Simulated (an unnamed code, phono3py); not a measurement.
# Phonon transport in SrCl2 (Fm-3m), part 2 of 3

Wanted: κ(T), lifetimes and mean free paths for SrCl2.

What experiment has found for this phase:
- thermal conductivity 2.3 W/m/K near room temperature (given in “Predicting the lattice thermal conductivity of solids by solving the Boltzmann transport equation: AFLOW - AAPL an automated, accurate and efficient framework”, 2017, arXiv:1611.05481)

unnamed code; DFT LDA, scalar-relativistic, plane waves, PAW; PAW set soft_1.

So far. Step 2 (A first coarse run): The start is under -2.8 GPa at this level and looks like an insulator or semiconductor on this mesh. Step 4 (Relaxing to small residual forces and stress): The residual pressure is -0.0038 GPa, small enough for phonons.

### 5. A faulty attempt

This input was changed on purpose, to see how the program answers.

File input.yaml:

```yaml
crystal:
  lattice:
    - [0.0, 3.4003285444, 3.4003285444]
    - [3.4003285444, 0.0, 3.4003285444]
    - [3.4003285444, 3.4003285444, 0.0]
  atoms:
    - { symbol: Sr, position: [0.0, 0.0, 0.0] }
    - { symbol: Cl, position: [0.25, 0.25, 0.25] }
    - { symbol: Cl, position: [0.75, 0.75, 0.75] }
kpoints:
  mp_grid: { grid: [4, 4, 4] }
hamiltonian:
  xc: lda
  pseudopotentials: { kind: paw, paw: { folder: soft_1 }, xc_functional: pbe }
scf:
  occupations: { method: fixed }
  lower_state_search: "off"
  max_iter: 60
output:
  eigenvalues: true
phonons:
  supercell: [2, 2, 2]
  dielectric: false
  third_order: { supercell: [2, 2, 2], pair_cutoff: 3.095 }
  lattice_thermal_conductivity:
    qmesh: [9, 9, 9]
    temperatures: [300]
    isotope_mass_variance:
      - { species: Cl, variance: -0.0001 }
      - { species: Sr, variance: -0.0001 }
```

Run with:

```bash
dft run input.yaml --threads 8 --pin off --max-ram 19456MiB --backend cpu --events-out ev --progress --plain --runs-dir out
```

Numbers of over 12 decimals in the logs are rounded to 6 here.

The log of the run:

```text
Error: 2 input errors — fix all and re-run
  1. invalid value for `phonons.lattice_thermal_conductivity.isotope_mass_variance[].variance`: must be finite and ≥ 0; got -0.0001
  2. invalid value for `phonons.lattice_thermal_conductivity.isotope_mass_variance[].variance`: must be finite and ≥ 0; got -0.0001
```

Elapsed: 0.59 s, on 8 threads of Arm Neoverse V1, shared host; peak memory 0.032 GiB.

The input was rejected at the start.

The program's message: “Error: 2 input errors — fix all and re-run
  1. invalid value for `phonons.lattice_thermal_conductivity.isotope_mass_variance[].variance`: must be finite and ≥ 0; got -0.0001
  2. invalid value for `p …”

The fault put into the input: a negative mass variance.

### 6. A cheap rung, q-mesh of the transport sums 9×9×9, supercell 2×2×2

A small supercell and a short cutoff cost little, and show how far such settings carry.

input.yaml, the sections that differ from step 5:

```yaml
scf:
  occupations: { method: fixed }
  lower_state_search: "off"
phonons:
  method: fd
  dielectric: true
  supercell: [2, 2, 2]
  temperatures: { t_max: 1000, t_step: 50 }
  qpath:
    path:
      - [[0.0, 0.0, 0.0], [0.5, 0.0, 0.5], [0.625, 0.25, 0.625]]
      - [[0.375, 0.375, 0.75], [0.0, 0.0, 0.0], [0.5, 0.5, 0.5], [0.5, 0.25, 0.75], [0.5, 0.0, 0.5]]
    npoints: 10
  third_order: { supercell: [2, 2, 2], pair_cutoff: 3.095 }
  lattice_thermal_conductivity:
    qmesh: [9, 9, 9]
    temperatures: [100.0, 150.0, 200.0, 300.0, 400.0, 500.0, 600.0, 800.0]
    isotope_mass_variance:
      - { species: Cl, variance: 0.0005827 }
      - { species: Sr, variance: 6.1e-05 }
# crystal, kpoints, hamiltonian, output: as in step 5
```

The log of the run:

```text
Warning: phonons: the dynamical matrix that this run interpolates holds no multipole term above the dipole-dipole one, and a site of this crystal is no centre of inversion, so its interpolated transverse optical and acoustic branches and sound speeds can stay off near Gamma, and the density of states and the thermodynamics with them. What a run solves at a wave vector of phonons.qpoints, Gamma apart, where the deck admits one, is free of this, and under fd what a larger phonons.supercell samples
Warning: phonons.dielectric: true without phonons.rigid_motions: the static dielectric tensor ε⁰ will be withheld (ε∞, Z* and the rows of modes are given); for a crystal or a slab, whose only rigid motions are the translations, set phonons.rigid_motions: translations
Warning: phonons.third_order: as it is cut ahead of every solve, the batch solves 33 displaced supercells where 21 would do. It runs under 96 of the 384 operations that the crystal's space group holds on the batch's supercell: the batch's rule counts something of the run as laid on the whole of a grid (at basis.xc_grid: 1 a core's charge, or its kinetic-energy density under a functional that reads it; or a nonlocal correlation kernel at every level), which only an operation that permutes or reverses the grid's axes can carry. The force constants lose no accuracy. For the smaller batch, where no nonlocal correlation is read, try basis.xc_grid above 1; [rest of the remark cut]
[...]
Crystal: 24 atoms, lattice volume = 629.046 Å³
Basis set: ecut = 420 eV, 12339 PW (Γ)
Bands: 120, of which v1, the nominal top of the filled ones, is band 96 counted from 1 (95 counted from 0)
Symmetry: 384 space group operations
k-points: 3 of 8
[...]
SCF iter   1: F=—  HF=-44320.896617 eV  |F-HF|=—  |Δ(HF+E_count)|=         —  Δρ=2.86e-8  dr2=3.46e-12  ethr=1.00e-12  ⟨swp⟩=3.0  Hψ=893  notcnv=0
[...]
SCF iter   2: F=-44320.896617 eV  HF=-44320.896617 eV  |F-HF|=7.28e-12  |Δ(HF+E_count)|=  7.28e-12  Δρ=1.52e-8  dr2=9.94e-13  ethr=1.00e-12  ⟨swp⟩=3.0  Hψ=872  notcnv=0
SCF 1 converged in 2 iterations: F = -44320.896617 eV  dr2 = 9.94e-13
[...]
Crystal: 3 atoms, lattice volume = 78.631 Å³
Basis set: ecut = 420 eV, 1471 PW (Γ), exchange–correlation on 72×72×72 points (8 copies of the dense FFT grid, shifted against one another)
Bands: 16, of which v1, the nominal top of the filled ones, is band 12 counted from 1 (11 counted from 0)
Symmetry: 48 space group operations
k-points: 13 of 64 (irreducible under 8 space group operations, time reversal used)
[...]
SCF iter   3: F=-5540.112078 eV  HF=-5540.112078 eV  |F-HF|=1.09e-11  |Δ(HF+E_count)|=  2.18e-11  Δρ=1.72e-7  dr2=2.03e-11  ethr=1.00e-12  ⟨swp⟩=1.2  Hψ=470  notcnv=0
SCF 2 converged in 3 iterations: F = -5540.112078 eV  dr2 = 2.03e-11
[...]
NSCF: frozen V_eff on 1 k-points
DFPT response loops at Γ: preconditioner auto → none (the input reference at scf.mixing.eps_inf says where Resta's filter doesn't serve); β = 0.50; Broyden in place of MSR1
Symmetry: 8 space group operations
k-points: 4 of 8
[...]
SCF iter   7: F=-44320.896603 eV  HF=-44320.896603 eV  |F-HF|=1.46e-11  |Δ(HF+E_count)|=  2.18e-11  Δρ=2.33e-8  dr2=4.52e-12  ethr=1.00e-12  ⟨swp⟩=7.0  Hψ=2291  notcnv=0
SCF 3 converged in 7 iterations: F = -44320.896603 eV  dr2 = 4.52e-12
Symmetry: 2 space group operations
k-points: 6 of 8
[...]
SCF iter   6: F=-44320.896606 eV  HF=-44320.896606 eV  |F-HF|=0.00e0  |Δ(HF+E_count)|=    0.00e0  Δρ=1.93e-8  dr2=3.59e-12  ethr=1.00e-12  ⟨swp⟩=7.0  Hψ=3549  notcnv=0
SCF 4 converged in 6 iterations: F = -44320.896606 eV  dr2 = 3.59e-12
[...]
Symmetry: 96 space group operations
[...]
SCF iter   3: F=-44320.896617 eV  HF=-44320.896617 eV  |F-HF|=1.46e-11  |Δ(HF+E_count)|=  2.91e-11  Δρ=6.74e-8  dr2=8.74e-12  ethr=1.00e-12  ⟨swp⟩=1.0  Hψ=910  notcnv=0
SCF 5 converged in 3 iterations: F = -44320.896617 eV  dr2 = 8.74e-12
Symmetry: 6 space group operations
[...]
SCF iter   1: F=—  HF=-44320.895892 eV  |F-HF|=—  |Δ(HF+E_count)|=         —  Δρ=6.29e-4  dr2=5.06e-3  ethr=1.46e-6  ⟨swp⟩=4.5  Hψ=2447  notcnv=0  defer=86
eigensolver tolerance schedule calibrated: the retry pair's looser diagonalisation under-reported the residual by θ = 0.44 (0.13/decade); ethr = c·dr2/N_el runs at the constant in force after the calibration composes with the one it found (an armed cap, an earlier calibration), c = 5.6e-2
[...]
SCF iter   2: F=—  HF=-44320.894265 eV  |F-HF|=—  |Δ(HF+E_count)|=   1.63e-3  Δρ=2.51e-4  dr2=6.65e-4  ethr=1.46e-6  ⟨swp⟩=2.2  Hψ=765  notcnv=0  defer=86
[...]
SCF iter   7: F=-44320.894597 eV  HF=-44320.894597 eV  |F-HF|=3.64e-11  |Δ(HF+E_count)|=  8.88e-10  Δρ=2.00e-7  dr2=3.74e-10  ethr=1.00e-12  ⟨swp⟩=5.2  Hψ=1810  notcnv=0
SCF 6 converged in 7 iterations: F = -44320.894597 eV  dr2 = 3.74e-10
[...]
SCF iter   8: F=-44320.890241 eV  HF=-44320.890241 eV  |F-HF|=2.91e-11  |Δ(HF+E_count)|=  3.78e-10  Δρ=1.05e-7  dr2=7.33e-11  ethr=1.00e-12  ⟨swp⟩=5.0  Hψ=2556  notcnv=0
SCF 7 converged in 8 iterations: F = -44320.890241 eV  dr2 = 7.33e-11
[...]
SCF 8 converged in 7 iterations: F = -44320.894910 eV  dr2 = 3.15e-10
[...]
SCF iter   7: F=-44320.893093 eV  HF=-44320.893093 eV  |F-HF|=8.00e-11  |Δ(HF+E_count)|=  9.09e-10  Δρ=2.14e-7  dr2=4.50e-10  ethr=1.00e-12  ⟨swp⟩=5.5  Hψ=2735  notcnv=0
SCF 29 converged in 7 iterations: F = -44320.893093 eV  dr2 = 4.50e-10
[...]
SCF iter   6: F=-44320.894997 eV  HF=-44320.894997 eV  |F-HF|=1.31e-10  |Δ(HF+E_count)|=   2.68e-9  Δρ=2.21e-7  dr2=4.36e-10  ethr=1.00e-12  ⟨swp⟩=5.0  Hψ=1840  notcnv=0
SCF 30 converged in 6 iterations: F = -44320.894997 eV  dr2 = 4.36e-10
[...]
SCF iter   7: F=-44320.892331 eV  HF=-44320.892331 eV  |F-HF|=2.18e-11  |Δ(HF+E_count)|=  9.46e-10  Δρ=1.96e-7  dr2=4.04e-10  ethr=1.00e-12  ⟨swp⟩=5.0  Hψ=2717  notcnv=0
SCF 31 converged in 7 iterations: F = -44320.892331 eV  dr2 = 4.04e-10
[...]
SCF iter   7: F=-44320.893562 eV  HF=-44320.893562 eV  |F-HF|=8.73e-11  |Δ(HF+E_count)|=  8.44e-10  Δρ=2.18e-7  dr2=4.50e-10  ethr=1.00e-12  ⟨swp⟩=5.5  Hψ=2742  notcnv=0
SCF 32 converged in 7 iterations: F = -44320.893562 eV  dr2 = 4.50e-10
[...]
SCF iter   6: F=-44320.895310 eV  HF=-44320.895310 eV  |F-HF|=5.82e-11  |Δ(HF+E_count)|=   1.75e-9  Δρ=2.39e-7  dr2=4.89e-10  ethr=1.00e-12  ⟨swp⟩=5.0  Hψ=2760  notcnv=0
SCF 33 converged in 6 iterations: F = -44320.895310 eV  dr2 = 4.89e-10
[...]
SCF iter   7: F=-44320.891520 eV  HF=-44320.891520 eV  |F-HF|=5.09e-11  |Δ(HF+E_count)|=  4.22e-10  Δρ=1.22e-7  dr2=1.23e-10  ethr=1.00e-12  ⟨swp⟩=4.0  Hψ=2424  notcnv=0
SCF 34 converged in 7 iterations: F = -44320.891520 eV  dr2 = 1.23e-10
[...]
SCF iter   7: F=-44320.892736 eV  HF=-44320.892736 eV  |F-HF|=5.09e-11  |Δ(HF+E_count)|=  9.46e-10  Δρ=2.16e-7  dr2=4.49e-10  ethr=1.00e-12  ⟨swp⟩=5.1  Hψ=3655  notcnv=0
SCF 35 converged in 7 iterations: F = -44320.892736 eV  dr2 = 4.49e-10
[...]
SCF iter   7: F=-44320.893241 eV  HF=-44320.893241 eV  |F-HF|=7.28e-12  |Δ(HF+E_count)|=  9.09e-10  Δρ=2.16e-7  dr2=4.35e-10  ethr=1.00e-12  ⟨swp⟩=5.2  Hψ=3676  notcnv=0
SCF 36 converged in 7 iterations: F = -44320.893241 eV  dr2 = 4.35e-10
[...]
SCF iter   7: F=-44320.893021 eV  HF=-44320.893021 eV  |F-HF|=2.18e-11  |Δ(HF+E_count)|=   1.09e-9  Δρ=2.18e-7  dr2=4.67e-10  ethr=1.00e-12  ⟨swp⟩=5.5  Hψ=2760  notcnv=0
SCF 37 converged in 7 iterations: F = -44320.893021 eV  dr2 = 4.67e-10
[...]
SCF iter   7: F=-44320.892962 eV  HF=-44320.892962 eV  |F-HF|=7.28e-12  |Δ(HF+E_count)|=  8.37e-10  Δρ=1.89e-7  dr2=3.62e-10  ethr=1.00e-12  ⟨swp⟩=5.0  Hψ=2753  notcnv=0
SCF 38 converged in 7 iterations: F = -44320.892962 eV  dr2 = 3.62e-10
SCF converged after 2 iterations
Free energy (F): -44320.896617 eV
[...]
Internal energy: -44320.896617 eV  (E = F + TS)
E sigma→0 (E₀):  -44320.896617 eV
Fermi energy:    3.628253 eV
[...]
--- Band table (eV) ---
  k-point 0: bands = [... 92 lower, 3.2522, 3.6283, 3.6283, 3.6283, 8.7291, 8.7291, 8.7291, 8.8030, ... 20 higher]
  k-point 1: bands = [... 92 lower, 3.0808, 3.0808, 3.0808, 3.0808, 9.3981, 9.3981, 9.3981, 9.3981, ... 20 higher]
  k-point 2: bands = [... 92 lower, 3.3211, 3.3211, 3.5079, 3.5079, 9.4001, 9.4001, 9.5517, 9.5517, ... 20 higher]
--- Phonons: 2 displaced members + reference (amplitude 0.0025 Å, Σ member SCF iterations 13) ---
  symmetry images taken by strict's conditions (phonons.symmetry_images: auto; settled by a core's charge or kinetic-energy density on sites where symmetry forbids the force that would show it, while other sites can bear one)
  ASR residual: 8.468e-4 → 0.000e0 eV/Å²; symmetrization residual: 3.180e-5 eV/Å²
  largest component of a force at the reference: 1.5e-18 eV/Å
  ASR residual per site (eV/Å²): 8.47e-4 2.06e-4 2.06e-4
  Γ frequencies (cm⁻¹): 0.00 0.00 0.00 155.20 155.20 155.20 191.41 191.41 191.41
  Unit cell's response to a homogeneous field, on a k mesh of 4×4×4: 1 representative field direction (Σ response iterations 7)
  ε∞ (high-frequency dielectric tensor):
        3.111389    -0.000000    -0.000000
        0.000000     3.111389    -0.000000
        0.000000     0.000000     3.111389
  ε⁰ (static dielectric tensor): not given — the deck does not say what the cell's rigid motions are, and on a molecule in a box or a wire the rigid rotations would enter the sum over the modes at Γ. For a crystal or a slab, whose only rigid motions are the translations, set phonons.rigid_motions: translations.
  Born effective charges Z* (e; rows j = field, columns β = displacement):
    site 0:
         2.48712    0.00000   -0.00000
         0.00000    2.48712    0.00000
         0.00000   -0.00000    2.48712
    site 1:
        -1.24356   -0.00000    0.00000
        -0.00000   -1.24356   -0.00000
         0.00000    0.00000   -1.24356
    site 2:
        -1.24356   -0.00000    0.00000
        -0.00000   -1.24356   -0.00000
         0.00000    0.00000   -1.24356
  Z* charge neutrality: 2.187e-5 e pre-enforcement
  k-mesh period / interband length: 19.2 Å / 1.23 Å = 15.59 at k = (0.0000, 0.0000, 0.0000), direct gap 5.551 eV — 14 or more, which is no proof of convergence
  optical modes at Γ without the LO–TO term, one row a degenerate level:
      ω (cm⁻¹)  modes    IR ((D/Å)²/amu)
        155.20      3            10.9248
        191.41      3             0.0000
  optical modes at Γ + LO–TO along q̂ = [1.0000, 0.0000, 0.0000]:
      ω (cm⁻¹)  modes    IR ((D/Å)²/amu)
        155.20      2             7.2832
        191.41      3             0.0000
        236.29      1             3.6416
  optical modes at Γ + LO–TO along q̂ = [0.0000, 1.0000, 0.0000]:
      ω (cm⁻¹)  modes    IR ((D/Å)²/amu)
        155.20      2             7.2832
        191.41      3             0.0000
        236.29      1             3.6416
  optical modes at Γ + LO–TO along q̂ = [0.0000, 0.0000, 1.0000]:
      ω (cm⁻¹)  modes    IR ((D/Å)²/amu)
        155.20      2             7.2832
        191.41      3             0.0000
        236.29      1             3.6416
  density of states and harmonic sums: on the 16×16×16 q-mesh, interpolated from the force constants of a 2×2×2 supercell (with the dipole–dipole term)
  largest difference from the sums on the solved wave vectors: F 7.74e-2 eV, S 1.10e-4 and C_V 3.22e-5 eV/K
  zero-point energy: 0.080174 eV/cell   skipped modes (ω ≤ 0): 3   left out of the sums: 8.14e-5 of the cell's modes: C_V's classical limit lies that fraction below 3 k_B per atom; for a crystal, a wire or a layer, F and S can be off by more, and a phonons.interpolated_qmesh denser along its periods is the remedy for the sampling
--- Third-order force constants: 33 member SCFs in a 2×2×2 supercell (pair cutoff 3.095 Å, amplitude 0.03 Å, SCF threshold 1.00e-9 eV, Σ member SCF iterations 228) ---
[...]
51 force-constant blocks with the first atom in the home cell, fitted with 9 parameters over 4 symmetry orbits; no atom triplet left out
  sum-rule residual: 6.408e-1 → 7.586e-15 eV/Å³; symmetrization residual: 5.523e-3 eV/Å³; largest sum-rule correction relative to its orbit: 8.894e-2, on the orbit of the block of home site 1 with site 1 of cell (0, 0, 0) and site 1 of cell (0, 0, 0), whose norm before the correction was 1.855e1 eV/Å³
--- Lattice thermal conductivity: 9×9×9 mesh (35 irreducible points), tetrahedron method ---
  three-phonon and isotope scattering only; four-phonon, boundary and, in a metal, phonon-electron scattering are left out
  each conductivity is what the modes' populations carry and what the coherences between them add
  conductivity (a third of the tensor's trace), W/(m K), in the relaxation-time approximation and from the full solution:
       T (K)   relaxation time   full solution  iterations             ending  least Ritz value
      100.00           13.6400         13.7163           7          converged          7.495e-1
      150.00            8.8905          8.9511           7          converged          7.379e-1
      200.00            6.7002          6.7486           7          converged          7.332e-1
      300.00            4.5504          4.5847           7          converged          7.292e-1
      400.00            3.4781          3.5046           7          converged          7.275e-1
      500.00            2.8334          2.8550           7          converged          7.266e-1
      600.00            2.4025          2.4208           7          converged          7.260e-1
      800.00            1.8616          1.8755           7          converged          7.253e-1
```

Run time: 1.9 min. Hardware: 8 threads; peak memory 2.5 GiB; 14 min of CPU time.

This step gave:

```
lowest frequency on the path               : 0 cm⁻¹
zero-point energy                          : 0.08017 eV/cell
point group                                : m-3m
highest frequency                          : 236.3 cm⁻¹
Debye temperature from the second moment   : 282 K
κ at 300 K (relaxation time)               : 4.55 W/m/K
κ at 300 K (full solution)                 : 4.585 W/m/K
dipole term                                : run
mean free path at half of κ                : 7.58 nm
share of κ above the three lowest branches : 0.304
third-order blocks                         : 51
periodic aliases dropped                   : 0
largest relative sum-rule correction       : 0.08894
displaced cells, third order               : 33
```

W/m/K. Kappa, by row:

| T (K) | RTA xx | RTA yy | RTA zz | full xx | full yy | full zz | coherence part xx | coherence part yy | coherence part zz | ending | iterations | least Ritz value |
| --- | --- | --- | --- | --- | --- | --- | --- | --- | --- | --- | --- | --- |
| 100 | 13.64 | 13.64 | 13.64 | 13.72 | 13.72 | 13.72 | 0.1424 | 0.1424 | 0.1424 | converged | 7 | 0.749 |
| 150 | 8.89 | 8.89 | 8.89 | 8.951 | 8.951 | 8.951 | 0.1752 | 0.1752 | 0.1752 | converged | 7 | 0.738 |
| 200 | 6.7 | 6.7 | 6.7 | 6.749 | 6.749 | 6.749 | 0.1875 | 0.1875 | 0.1875 | converged | 7 | 0.733 |
| 300 | 4.55 | 4.55 | 4.55 | 4.585 | 4.585 | 4.585 | 0.1985 | 0.1985 | 0.1985 | converged | 7 | 0.729 |
| 400 | 3.478 | 3.478 | 3.478 | 3.505 | 3.505 | 3.505 | 0.2048 | 0.2048 | 0.2048 | converged | 7 | 0.727 |
| 500 | 2.833 | 2.833 | 2.833 | 2.855 | 2.855 | 2.855 | 0.2092 | 0.2092 | 0.2092 | converged | 7 | 0.727 |
| 600 | 2.402 | 2.402 | 2.402 | 2.421 | 2.421 | 2.421 | 0.2123 | 0.2123 | 0.2123 | converged | 7 | 0.726 |
| 800 | 1.862 | 1.862 | 1.862 | 1.876 | 1.876 | 1.876 | 0.2155 | 0.2155 | 0.2155 | converged | 7 | 0.725 |

This rung gives 4.55 W/(m K) at 300 K by relaxation time, but with 24 atoms, 1 neighbour distance inside the cutoff and a 9×9×9 mesh it is a test, not the conductivity of the crystal.

(Part 2 of 3 ends here.)

[Logs are printed without paths, hosts, clocks, repeated set-up lines and the standing remarks that a program may print on its own settings, such as how far it seeks lower states.]

[Hosts, paths, dates, database ids (printed as entryN), source tags and the programs' standing remarks are cut or masked in the printed files.]

[A step with changed settings may run another functional than the one named; its input shows which.]

[Pressures of single members of a volume series are the stress at the run's cutoff; with an incomplete basis they can lie off −dE/dV of the same runs, and they are not shown converged.]
